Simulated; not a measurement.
# Magnetic state of NdCoAsO from several starts, part 2 of 3

Wanted: the moments of NdCoAsO and the energy of each order that was tried.

Plane-wave spin-polarised DFT; first run at PBE with U = 6 eV on Nd f; each input names its own settings.

So far. Step 2 (Run 1 (ferro ++++)): The run ends ferromagnetic, with moments up to 2.88 μB. Step 3 (Start 2: antiferro +−+−): The run ends antiferromagnetic, with moments up to 2.88 μB; some typed moments fell under 0.15 μB, 4.34 meV an atom above the first run in free energy.

In doubt: a part-filled 4f shell, where there is one, can sit in one of many states, so energies may not be the lowest and differences between runs may mislead.

### Step 4. Run 3 (antiferro q=(0,0,1/2) +−−++−−+)

Level of this step: PBE with U = 6 eV on Nd f; plane-wave spin-polarised DFT, collinear, default PAW files, self-consistent single point.

Wavevectors q are in fractions of the reciprocal vectors of the first cell as typed.

The shells start from the occupation matrices of the lowest run so far, in the hope that the orders share one orbital state.

The cell is doubled to 16 atoms to hold this order.

Contents of input.yaml:

```yaml
crystal:
  lattice:
    - [4.065666, 0.0, 0.0]
    - [0.0, 4.065666, 0.0]
    - [0.0, 0.0, 16.132568]
  atoms:
    - { symbol: Nd, position: [0.0, 0.5, 0.4273835], spin: 3.0 }
    - { symbol: Nd, position: [0.0, 0.5, 0.9273835], spin: -3.0 }
    - { symbol: Nd, position: [0.5, 0.0, 0.0726165], spin: -3.0 }
    - { symbol: Nd, position: [0.5, 0.0, 0.5726165], spin: 3.0 }
    - { symbol: Co, position: [0.5, 0.5, 0.25], spin: 2.0 }
    - { symbol: Co, position: [0.5, 0.5, 0.75], spin: -2.0 }
    - { symbol: Co, position: [0.0, 0.0, 0.25], spin: -2.0 }
    - { symbol: Co, position: [0.0, 0.0, 0.75], spin: 2.0 }
    - { symbol: As, position: [0.0, 0.5, 0.182] }
    - { symbol: As, position: [0.0, 0.5, 0.682] }
    - { symbol: As, position: [0.5, 0.0, 0.318] }
    - { symbol: As, position: [0.5, 0.0, 0.818] }
    - { symbol: O, position: [0.5, 0.5, 0.0] }
    - { symbol: O, position: [0.5, 0.5, 0.5] }
    - { symbol: O, position: [0.0, 0.0, 0.0] }
    - { symbol: O, position: [0.0, 0.0, 0.5] }
magnetization:
  spin_polarized: true
kpoints:
  mp_grid: { grid: [8, 8, 2] }
hamiltonian:
  xc: pbe
  hubbard:
    occupation_matrices:
      a0_more:
        matrix:
          - [0.2891, 0.0, 0.0, 0.0, 0.4403, 0.0, 0.0]
          - [0.0, 0.5593, 0.4258, 0.0, 0.0, -0.2077, -0.1174]
          - [0.0, 0.4258, 0.5593, 0.0, 0.0, 0.1174, 0.2077]
          - [0.0, 0.0, 0.0, 0.0287, 0.0, 0.0, 0.0]
          - [0.4403, 0.0, 0.0, 0.0, 0.7173, 0.0, 0.0]
          - [0.0, -0.2077, 0.1174, 0.0, 0.0, 0.4471, 0.423]
          - [0.0, -0.1174, 0.2077, 0.0, 0.0, 0.423, 0.4471]
      a0_less:
        matrix:
          - [0.0098, 0.0, 0.0, 0.0, -0.0005, 0.0, 0.0]
          - [0.0, 0.0082, -0.0004, 0.0, 0.0, -0.0011, 0.0002]
          - [0.0, -0.0004, 0.0082, 0.0, 0.0, -0.0002, 0.0011]
          - [0.0, 0.0, 0.0, 0.0215, 0.0, 0.0, 0.0]
          - [-0.0005, 0.0, 0.0, 0.0, 0.0098, 0.0, 0.0]
          - [0.0, -0.0011, -0.0002, 0.0, 0.0, 0.0118, -0.0006]
          - [0.0, 0.0002, 0.0011, 0.0, 0.0, -0.0006, 0.0118]
      a1_more:
        matrix:
          - [0.2891, 0.0, 0.0, 0.0, 0.4403, 0.0, 0.0]
          - [0.0, 0.5593, 0.4258, 0.0, 0.0, -0.2077, -0.1174]
          - [0.0, 0.4258, 0.5593, 0.0, 0.0, 0.1174, 0.2077]
          - [0.0, 0.0, 0.0, 0.0287, 0.0, 0.0, 0.0]
          - [0.4403, 0.0, 0.0, 0.0, 0.7173, 0.0, 0.0]
          - [0.0, -0.2077, 0.1174, 0.0, 0.0, 0.4471, 0.423]
          - [0.0, -0.1174, 0.2077, 0.0, 0.0, 0.423, 0.4471]
      a1_less:
        matrix:
          - [0.0098, 0.0, 0.0, 0.0, -0.0005, 0.0, 0.0]
          - [0.0, 0.0082, -0.0004, 0.0, 0.0, -0.0011, 0.0002]
          - [0.0, -0.0004, 0.0082, 0.0, 0.0, -0.0002, 0.0011]
          - [0.0, 0.0, 0.0, 0.0215, 0.0, 0.0, 0.0]
          - [-0.0005, 0.0, 0.0, 0.0, 0.0098, 0.0, 0.0]
          - [0.0, -0.0011, -0.0002, 0.0, 0.0, 0.0118, -0.0006]
          - [0.0, 0.0002, 0.0011, 0.0, 0.0, -0.0006, 0.0118]
    sites:
      - { site: 0, l: f, u_eff: 6.0, starting_ns: [{ spin: up, occupation_matrix: a0_more }, { spin: down, occupation_matrix: a0_less }] }
      - { site: 1, l: f, u_eff: 6.0, starting_ns: [{ spin: up, occupation_matrix: a0_less }, { spin: down, occupation_matrix: a0_more }] }
      - { site: 2, l: f, u_eff: 6.0, starting_ns: [{ spin: up, occupation_matrix: a1_less }, { spin: down, occupation_matrix: a1_more }] }
      - { site: 3, l: f, u_eff: 6.0, starting_ns: [{ spin: up, occupation_matrix: a1_more }, { spin: down, occupation_matrix: a1_less }] }
scf:
  occupations: { method: fermi_dirac, width: 0.1 }
  lower_state_search: "off"
checkpoint:
  write: ground.run
  compress: false
  write_wavefunctions: false
  write_every: 100000
```

Command:

```bash
$ dft run input.yaml --threads 4 --pin off --max-ram 8192MiB --backend cpu --events-out ev --progress --plain --runs-dir out
```

Numbers of over 12 decimals in the logs are rounded to 6 here.

What it wrote:

```text
[...]
Crystal: 16 atoms, lattice volume = 266.666 Å³
Basis set: ecut = 420 eV, 5229 PW (Γ)
Bands: 137, of which v1, the nominal top of the filled ones, is band 104 counted from 1 (103 counted from 0)
Symmetry: 4 space group operations
k-points: 68 of 128
[...]
Starting moments: Σ|m| = 20 μB on 8 of 16 sites
[...]
Free energy (F): -71537.786021 eV
[...]
Internal energy: -71537.491567 eV  (E = F + TS)
E sigma→0 (E₀):  -71537.638794 eV
Entropy (-TS):   -0.294454 eV (-18.403 meV/atom)
Fermi energy:    13.749393 eV
[...]
--- Specified on-site occupations, and those of the state reported ---
  electrons in the specified blocks: 12.5160 specified, 12.5165 found
[...]
Occupation matrices written to <dir>
[key lines of the parts left out:]
SCF converged after 23 iterations
Magnetization: 0.0000 μB (104.0000 up, 104.0000 down)
```

Wall time 90 s (4 threads of Arm Neoverse V2, shared host); peak memory 4 GiB.

Site moment by atom:

```csv
atom,site moment (μB)
Nd1,2.88
Nd2,-2.88
Nd3,-2.88
Nd4,2.88
Co5,0.00
Co6,0.00
Co7,0.00
Co8,0.00
As9,0.00
As10,0.00
As11,0.00
As12,0.00
O13,0.03
O14,-0.03
O15,0.03
O16,-0.03
```

The run ends antiferromagnetic, with moments up to 2.88 μB; some typed moments fell under 0.15 μB, 4.41 meV an atom above the first run in free energy.

### Step 5. Run 4 (antiferro q=(0,1/2,1/2) +−+−+−+−)

To compare like with like, the orbital state of the lowest run so far is carried over.

This order needs a doubled cell of 16 atoms.

This run holds the same structure in another cell (b 4.066 → 8.131 Å, c 16.133 → 9.033 Å, α 90.0 → 63.3°).

input.yaml, as its differences from that of step 4:

```diff
@@ -3,21 +3,21 @@
     - [4.065666, 0.0, 0.0]
-    - [0.0, 4.065666, 0.0]
-    - [0.0, 0.0, 16.132568]
+    - [0.0, 8.131332, 0.0]
+    - [0.0, 4.065666, 8.066284]
   atoms:
-    - { symbol: Nd, position: [0.0, 0.5, 0.4273835], spin: 3.0 }
-    - { symbol: Nd, position: [0.0, 0.5, 0.9273835], spin: -3.0 }
-    - { symbol: Nd, position: [0.5, 0.0, 0.0726165], spin: -3.0 }
-    - { symbol: Nd, position: [0.5, 0.0, 0.5726165], spin: 3.0 }
-    - { symbol: Co, position: [0.5, 0.5, 0.25], spin: 2.0 }
-    - { symbol: Co, position: [0.5, 0.5, 0.75], spin: -2.0 }
-    - { symbol: Co, position: [0.0, 0.0, 0.25], spin: -2.0 }
-    - { symbol: Co, position: [0.0, 0.0, 0.75], spin: 2.0 }
-    - { symbol: As, position: [0.0, 0.5, 0.182] }
-    - { symbol: As, position: [0.0, 0.5, 0.682] }
-    - { symbol: As, position: [0.5, 0.0, 0.318] }
-    - { symbol: As, position: [0.5, 0.0, 0.818] }
-    - { symbol: O, position: [0.5, 0.5, 0.0] }
-    - { symbol: O, position: [0.5, 0.5, 0.5] }
+    - { symbol: Nd, position: [0.0, 0.8226165, 0.854767], spin: 3.0 }
+    - { symbol: Nd, position: [0.0, 0.3226165, 0.854767], spin: -3.0 }
+    - { symbol: Nd, position: [0.5, 0.9273835, 0.145233], spin: 3.0 }
+    - { symbol: Nd, position: [0.5, 0.4273835, 0.145233], spin: -3.0 }
+    - { symbol: Co, position: [0.5, 0.0, 0.5], spin: 2.0 }
+    - { symbol: Co, position: [0.5, 0.5, 0.5], spin: -2.0 }
+    - { symbol: Co, position: [0.0, 0.75, 0.5], spin: 2.0 }
+    - { symbol: Co, position: [0.0, 0.25, 0.5], spin: -2.0 }
+    - { symbol: As, position: [0.0, 0.068, 0.364] }
+    - { symbol: As, position: [0.0, 0.568, 0.364] }
+    - { symbol: As, position: [0.5, 0.682, 0.636] }
+    - { symbol: As, position: [0.5, 0.182, 0.636] }
+    - { symbol: O, position: [0.5, 0.25, 0.0] }
+    - { symbol: O, position: [0.5, 0.75, 0.0] }
     - { symbol: O, position: [0.0, 0.0, 0.0] }
-    - { symbol: O, position: [0.0, 0.0, 0.5] }
+    - { symbol: O, position: [0.0, 0.5, 0.0] }
 magnetization:
@@ -25,3 +25,3 @@
 kpoints:
-  mp_grid: { grid: [8, 8, 2] }
+  mp_grid: { grid: [8, 5, 4] }
 hamiltonian:
@@ -69,4 +69,4 @@
       - { site: 1, l: f, u_eff: 6.0, starting_ns: [{ spin: up, occupation_matrix: a0_less }, { spin: down, occupation_matrix: a0_more }] }
-      - { site: 2, l: f, u_eff: 6.0, starting_ns: [{ spin: up, occupation_matrix: a1_less }, { spin: down, occupation_matrix: a1_more }] }
-      - { site: 3, l: f, u_eff: 6.0, starting_ns: [{ spin: up, occupation_matrix: a1_more }, { spin: down, occupation_matrix: a1_less }] }
+      - { site: 2, l: f, u_eff: 6.0, starting_ns: [{ spin: up, occupation_matrix: a1_more }, { spin: down, occupation_matrix: a1_less }] }
+      - { site: 3, l: f, u_eff: 6.0, starting_ns: [{ spin: up, occupation_matrix: a1_less }, { spin: down, occupation_matrix: a1_more }] }
 scf:
```

What it wrote:

```text
Warning: crystal.symmetry: narrowed to the stabiliser of the occupation matrices — unitary ops 4 → 2, anti-unitary 4 → 2; lowered by the specified shells (site 0, l: f), (site 1, l: f), (site 2, l: f), (site 3, l: f); largest admitted image defect 2.2e-16, smallest excluded 8.8e-1 — at a splitting's scale: the group the occupation matrices' own texture admits
[...]
SCF iter  47: F=—  HF=-71537.784352 eV  |F-HF|=—  |Δ(HF+E_count)|=   4.27e-6  Δρ=2.71e-5 (↑2.71e-5 ↓2.71e-5)  dr2=3.71e-6  dr2_m=1.55e-7  M=0.000 μB ∫|m|=12.461 μB  β_m=0.49  ethr=2.25e-11  ⟨swp⟩=5.0  Hψ=32375  notcnv=0  defer=628
SCF iter  48: F=—  HF=-71537.784356 eV  |F-HF|=—  |Δ(HF+E_count)|=   4.63e-6  Δρ=1.45e-5 (↑1.45e-5 ↓1.45e-5)  dr2=7.07e-7  dr2_m=1.90e-7  M=0.000 μB ∫|m|=12.426 μB  β_m=0.45  ethr=2.25e-11  ⟨swp⟩=5.0  Hψ=32869  notcnv=0  defer=628
Error: SIGTERM received: cancelled by the caller after 48 completed SCF iterations
```

Wall time 4.2 min (4 threads); peak memory 4.6 GiB.

Residual by cycle:

cycle, log10 residual and a bar from the least value:
```
        1        1.7 ##############################
        5       -0.3 ########################
       10       -2.4 #################
       14       -1.7 ###################
       18       -4.8 #########
       22       -5.0 ########
       27       -6.2 ####
       31       -6.2 ####
       35       -7.3 
       39       -7.1 #
       44       -5.3 #######
       48       -6.2 ####
```

The run was cut off at its time limit.

After 48 cycles the residual stands at 7.1e-7.

The program's message: “Error: SIGTERM received: cancelled by the caller after 48 completed SCF iterations”

### Step 6. Run 5 (antiferro q=(1/2,1/2,0) +−+−+−+−)

The density is converged from the given moments; the state reached depends on that start.

To compare like with like, the orbital state of the lowest run so far is carried over.

This order needs a doubled cell of 16 atoms.

This run holds the same structure in another cell (a 4.066 → 8.131 Å, b 4.066 → 5.750 Å, c 16.133 → 8.066 Å, γ 90.0 → 45.0°).

input.yaml, the sections that differ from step 5:

```yaml
crystal:
  lattice:
    - [8.131332, 0.0, 0.0]
    - [4.065666, 4.065666, 0.0]
    - [0.0, 0.0, 8.066284]
  atoms:
    - { symbol: Nd, position: [0.75, 0.5, 0.854767], spin: 3.0 }
    - { symbol: Nd, position: [0.25, 0.5, 0.854767], spin: -3.0 }
    - { symbol: Nd, position: [0.25, 0.0, 0.145233], spin: 3.0 }
    - { symbol: Nd, position: [0.75, 0.0, 0.145233], spin: -3.0 }
    - { symbol: Co, position: [0.0, 0.5, 0.5], spin: 2.0 }
    - { symbol: Co, position: [0.5, 0.5, 0.5], spin: -2.0 }
    - { symbol: Co, position: [0.0, 0.0, 0.5], spin: 2.0 }
    - { symbol: Co, position: [0.5, 0.0, 0.5], spin: -2.0 }
    - { symbol: As, position: [0.75, 0.5, 0.364] }
    - { symbol: As, position: [0.25, 0.5, 0.364] }
    - { symbol: As, position: [0.25, 0.0, 0.636] }
    - { symbol: As, position: [0.75, 0.0, 0.636] }
    - { symbol: O, position: [0.0, 0.5, 0.0] }
    - { symbol: O, position: [0.5, 0.5, 0.0] }
    - { symbol: O, position: [0.0, 0.0, 0.0] }
    - { symbol: O, position: [0.5, 0.0, 0.0] }
kpoints:
  mp_grid: { grid: [4, 8, 4] }
# magnetization, hamiltonian, scf, checkpoint: as in step 5
```

What it wrote:

```text
[...]
Crystal: 16 atoms, lattice volume = 266.666 Å³
Basis set: ecut = 420 eV, 5255 PW (Γ)
Bands: 137, of which v1, the nominal top of the filled ones, is band 104 counted from 1 (103 counted from 0)
Symmetry: 4 space group operations
[...]
k-points: 46 of 128
[...]
Starting moments: Σ|m| = 20 μB on 8 of 16 sites
[...]
Free energy (F): -71537.796377 eV
[...]
Internal energy: -71537.533283 eV  (E = F + TS)
E sigma→0 (E₀):  -71537.664830 eV
Entropy (-TS):   -0.263094 eV (-16.443 meV/atom)
Fermi energy:    13.758346 eV
[...]
--- Specified on-site occupations, and those of the state reported ---
  electrons in the specified blocks: 12.5160 specified, 12.5167 found
[...]
Occupation matrices written to <dir>
[key lines of the parts left out:]
SCF converged after 22 iterations
Magnetization: 0.0000 μB (104.0000 up, 104.0000 down)
```

Run time: 55 s. Hardware: 4 threads; peak memory 3 GiB; 3.6 min of CPU time.

The run ends antiferromagnetic, with moments up to 2.88 μB, 3.76 meV an atom above the first run in free energy.

### Step 7. Run 6 (antiferro q=(0,0,1/2) +−+−+−+−)

To compare like with like, the orbital state of the lowest run so far is carried over.

The cell is doubled to 16 atoms to hold this order.

input.yaml, the sections that differ from step 6:

```yaml
crystal:
  lattice:
    - [4.065666, 0.0, 0.0]
    - [0.0, 4.065666, 0.0]
    - [0.0, 0.0, 16.132568]
  atoms:
    - { symbol: Nd, position: [0.0, 0.5, 0.4273835], spin: 3.0 }
    - { symbol: Nd, position: [0.0, 0.5, 0.9273835], spin: -3.0 }
    - { symbol: Nd, position: [0.5, 0.0, 0.0726165], spin: 3.0 }
    - { symbol: Nd, position: [0.5, 0.0, 0.5726165], spin: -3.0 }
    - { symbol: Co, position: [0.5, 0.5, 0.25], spin: 2.0 }
    - { symbol: Co, position: [0.5, 0.5, 0.75], spin: -2.0 }
    - { symbol: Co, position: [0.0, 0.0, 0.25], spin: 2.0 }
    - { symbol: Co, position: [0.0, 0.0, 0.75], spin: -2.0 }
    - { symbol: As, position: [0.0, 0.5, 0.182] }
    - { symbol: As, position: [0.0, 0.5, 0.682] }
    - { symbol: As, position: [0.5, 0.0, 0.318] }
    - { symbol: As, position: [0.5, 0.0, 0.818] }
    - { symbol: O, position: [0.5, 0.5, 0.0] }
    - { symbol: O, position: [0.5, 0.5, 0.5] }
    - { symbol: O, position: [0.0, 0.0, 0.0] }
    - { symbol: O, position: [0.0, 0.0, 0.5] }
kpoints:
  mp_grid: { grid: [8, 8, 2] }
# magnetization, hamiltonian, scf, checkpoint: as in step 6
```

What it wrote:

```text
[...]
Crystal: 16 atoms, lattice volume = 266.666 Å³
Basis set: ecut = 420 eV, 5229 PW (Γ)
Bands: 137, of which v1, the nominal top of the filled ones, is band 104 counted from 1 (103 counted from 0)
Symmetry: 8 space group operations
k-points: 42 of 128
[...]
Starting moments: Σ|m| = 20 μB on 8 of 16 sites
[...]
Free energy (F): -71537.857661 eV
[...]
Internal energy: -71537.668586 eV  (E = F + TS)
E sigma→0 (E₀):  -71537.763124 eV
Entropy (-TS):   -0.189076 eV (-11.817 meV/atom)
Fermi energy:    13.760240 eV
[...]
--- Specified on-site occupations, and those of the state reported ---
  electrons in the specified blocks: 12.5160 specified, 12.5165 found
[...]
Occupation matrices written to <dir>
[key lines of the parts left out:]
SCF converged after 22 iterations
Magnetization: 0.0000 μB (104.0000 up, 104.0000 down)
```

Run time: 51 s. Hardware: 4 threads; peak memory 2.9 GiB; 3.4 min of CPU time.

The run ends antiferromagnetic, with moments up to 2.88 μB, 0.0687 meV an atom below the first run in free energy.

### Step 8. Order 7, typed as ferro ++++

An open shell under U can end in several orbital states, so this order is run again from the occupation matrices of the lowest run so far.

Contents of input.yaml:

```yaml
crystal:
  lattice:
    - [4.065666, 0.0, 0.0]
    - [0.0, 4.065666, 0.0]
    - [0.0, 0.0, 8.066284]
  atoms:
    - { symbol: Nd, position: [0.0, 0.5, 0.854767], spin: 3.0 }
    - { symbol: Nd, position: [0.5, 0.0, 0.145233], spin: 3.0 }
    - { symbol: Co, position: [0.5, 0.5, 0.5], spin: 2.0 }
    - { symbol: Co, position: [0.0, 0.0, 0.5], spin: 2.0 }
    - { symbol: As, position: [0.0, 0.5, 0.364] }
    - { symbol: As, position: [0.5, 0.0, 0.636] }
    - { symbol: O, position: [0.5, 0.5, 0.0] }
    - { symbol: O, position: [0.0, 0.0, 0.0] }
magnetization:
  spin_polarized: true
kpoints:
  mp_grid: { grid: [8, 8, 4] }
hamiltonian:
  xc: pbe
  hubbard:
    occupation_matrices:
      a0_more:
        matrix:
          - [0.2892, 0.0, 0.0, 0.0, 0.4404, 0.0, 0.0]
          - [0.0, 0.5592, 0.4259, 0.0, 0.0, -0.2075, -0.1174]
          - [0.0, 0.4259, 0.5592, 0.0, 0.0, 0.1174, 0.2075]
          - [0.0, 0.0, 0.0, 0.0285, 0.0, 0.0, 0.0]
          - [0.4404, 0.0, 0.0, 0.0, 0.7171, 0.0, 0.0]
          - [0.0, -0.2075, 0.1174, 0.0, 0.0, 0.4471, 0.4232]
          - [0.0, -0.1174, 0.2075, 0.0, 0.0, 0.4232, 0.4471]
      a0_less:
        matrix:
          - [0.0099, 0.0, 0.0, 0.0, -0.0005, 0.0, 0.0]
          - [0.0, 0.0083, -0.0004, 0.0, 0.0, -0.0011, 0.0001]
          - [0.0, -0.0004, 0.0083, 0.0, 0.0, -0.0001, 0.0011]
          - [0.0, 0.0, 0.0, 0.0216, 0.0, 0.0, 0.0]
          - [-0.0005, 0.0, 0.0, 0.0, 0.0098, 0.0, 0.0]
          - [0.0, -0.0011, -0.0001, 0.0, 0.0, 0.012, -0.0006]
          - [0.0, 0.0001, 0.0011, 0.0, 0.0, -0.0006, 0.012]
      a1_more:
        matrix:
          - [0.2892, 0.0, 0.0, 0.0, 0.4404, 0.0, 0.0]
          - [0.0, 0.5592, 0.4259, 0.0, 0.0, -0.2075, -0.1174]
          - [0.0, 0.4259, 0.5592, 0.0, 0.0, 0.1174, 0.2075]
          - [0.0, 0.0, 0.0, 0.0285, 0.0, 0.0, 0.0]
          - [0.4404, 0.0, 0.0, 0.0, 0.7171, 0.0, 0.0]
          - [0.0, -0.2075, 0.1174, 0.0, 0.0, 0.4471, 0.4232]
          - [0.0, -0.1174, 0.2075, 0.0, 0.0, 0.4232, 0.4471]
      a1_less:
        matrix:
          - [0.0099, 0.0, 0.0, 0.0, -0.0005, 0.0, 0.0]
          - [0.0, 0.0083, -0.0004, 0.0, 0.0, -0.0011, 0.0001]
          - [0.0, -0.0004, 0.0083, 0.0, 0.0, -0.0001, 0.0011]
          - [0.0, 0.0, 0.0, 0.0216, 0.0, 0.0, 0.0]
          - [-0.0005, 0.0, 0.0, 0.0, 0.0098, 0.0, 0.0]
          - [0.0, -0.0011, -0.0001, 0.0, 0.0, 0.012, -0.0006]
          - [0.0, 0.0001, 0.0011, 0.0, 0.0, -0.0006, 0.012]
    sites:
      - { site: 0, l: f, u_eff: 6.0, starting_ns: [{ spin: up, occupation_matrix: a0_more }, { spin: down, occupation_matrix: a0_less }] }
      - { site: 1, l: f, u_eff: 6.0, starting_ns: [{ spin: up, occupation_matrix: a1_more }, { spin: down, occupation_matrix: a1_less }] }
scf:
  occupations: { method: fermi_dirac, width: 0.1 }
  lower_state_search: "off"
checkpoint:
  write: ground.run
  compress: false
  write_wavefunctions: false
  write_every: 100000
```

What it wrote:

```text
[...]
Crystal: 8 atoms, lattice volume = 133.333 Å³
Basis set: ecut = 420 eV, 2619 PW (Γ)
Bands: 69, of which v1, the nominal top of the filled ones, is band 52 counted from 1 (51 counted from 0)
Symmetry: 8 space group operations
k-points: 63 of 256
[...]
Starting moments: Σ|m| = 10 μB on 4 of 8 sites
[...]
Free energy (F): -35768.928281 eV
[...]
Internal energy: -35768.833581 eV  (E = F + TS)
E sigma→0 (E₀):  -35768.880931 eV
Entropy (-TS):   -0.094701 eV (-11.838 meV/atom)
Fermi energy:    13.759923 eV
[...]
--- Specified on-site occupations, and those of the state reported ---
  electrons in the specified blocks: 6.2586 specified, 6.2584 found
[...]
Occupation matrices written to <dir>
[key lines of the parts left out:]
SCF converged after 21 iterations
Magnetization: 7.0795 μB (55.5398 up, 48.4602 down)
```

Run time: 33 s. Hardware: 4 threads; peak memory 1.3 GiB; 2.1 min of CPU time.

The run ends ferromagnetic, with moments up to 2.88 μB.

It ends on the same state as the earlier run of this order.

[end of part 2 of 3]

[Logs and program files are shortened in this print: banners, set-up blocks, solver, clock and traceback lines can be left out without a mark of their own.]

[Logs are printed without paths, hosts, clocks, repeated set-up lines and the standing remarks that a program may print on its own settings, such as how far it seeks lower states.]

[Hosts, paths, dates, database ids (printed as entryN), source tags and the programs' standing remarks are cut or masked in the printed files.]

[Where a cell is said to come from a database of computed structures, the database is the Materials Project.]
